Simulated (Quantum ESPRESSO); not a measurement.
# Calculated records

```
! title: Bilayer BN: surface electronic structure
! method: DFT, PBEsol, plane waves, ultrasoft GBRV pseudopotentials, scalar-relativistic
! program: Quantum ESPRESSO 7.5
! settings of one run: cutoff 544.2 eV, 12×12×1 k-mesh, fd occupations, smearing width 0.02 eV, gbrv-pbesol-1.5, 16 bands, spectral half width 0.2 eV, supercell matrix ([1, 0, 0], [0, 1, 0], [0, 0, 1]), weights of the smooth orbitals' plane-wave coefficients, renormalised
! notes: The affinity uses the Kohn–Sham gap, which is too small, so the true affinity is lower and the true ionisation potential usually higher.
! ionisation potential: 5.90 eV
! electron affinity (Kohn–Sham): 1.50 eV
CELL_PARAMETERS angstrom
2.49824 0.00000 0.00000
-1.24912 2.16354 0.00000
0.00000 0.00000 18.31785
ATOMIC_POSITIONS crystal
N 0.33333 0.66667 0.59060
B 0.66667 0.33333 0.59051
N 0.66667 0.33333 0.40940
B 0.33333 0.66667 0.40949
```

Wall times in the study that this comes from, which may hold more runs than are used here (BN, 4 atoms, cutoff 544.2 eV), on shared hosts:

| program | run | level | k-mesh | hardware | wall time |
| --- | --- | --- | --- | --- | --- |
| Quantum ESPRESSO's pw.x | SCF | PBEsol | 12×12×4 | 4 MPI ranks of Intel Xeon at 2.50GHz (Skylake/Cascade Lake) | 9.7 s |
| Quantum ESPRESSO's pw.x | states at fixed density | PBEsol | 18×18×6 | 4 MPI ranks of Intel Xeon at 2.50GHz (Skylake/Cascade Lake) | 13 s |
| Quantum ESPRESSO's projwfc.x | projections | PBEsol | 12×12×4 | 4 MPI ranks of Intel Xeon at 2.50GHz (Skylake/Cascade Lake) | 3.2 s |
| Quantum ESPRESSO's pw.x | relaxation of atoms | PBEsol+D3(BJ) | 12×12×1 | 4 MPI ranks of Intel Xeon at 2.50GHz (Skylake/Cascade Lake) | 24 s |
| Quantum ESPRESSO's pw.x | SCF | PBEsol | 12×12×1 | 4 MPI ranks of Intel Xeon at 2.50GHz (Skylake/Cascade Lake) | 17 s |
| Quantum ESPRESSO's pp.x and average.x | post-processing | PBEsol | 12×12×1 | 1 thread of Intel Xeon at 2.50GHz (Skylake/Cascade Lake) | 4 s |
| Quantum ESPRESSO's pw.x | bands at fixed density | PBEsol | – | 4 MPI ranks of Intel Xeon at 2.50GHz (Skylake/Cascade Lake) | 17 s |

Each time is that of one step. Some steps read the files of earlier runs, which need not all be listed here.

[Logs are printed without paths, hosts, clocks, repeated set-up lines and the standing remarks that a program may print on its own settings, such as how far it seeks lower states.]

[Hosts, paths, dates, database ids (printed as entryN), source tags and the programs' standing remarks are cut or masked in the printed files.]

[Maps of the electrostatic potential energy from the unnamed code leave out the sawtooth potential of an applied field or a dipole correction, so their vacuum need not be flat; work functions include it.]
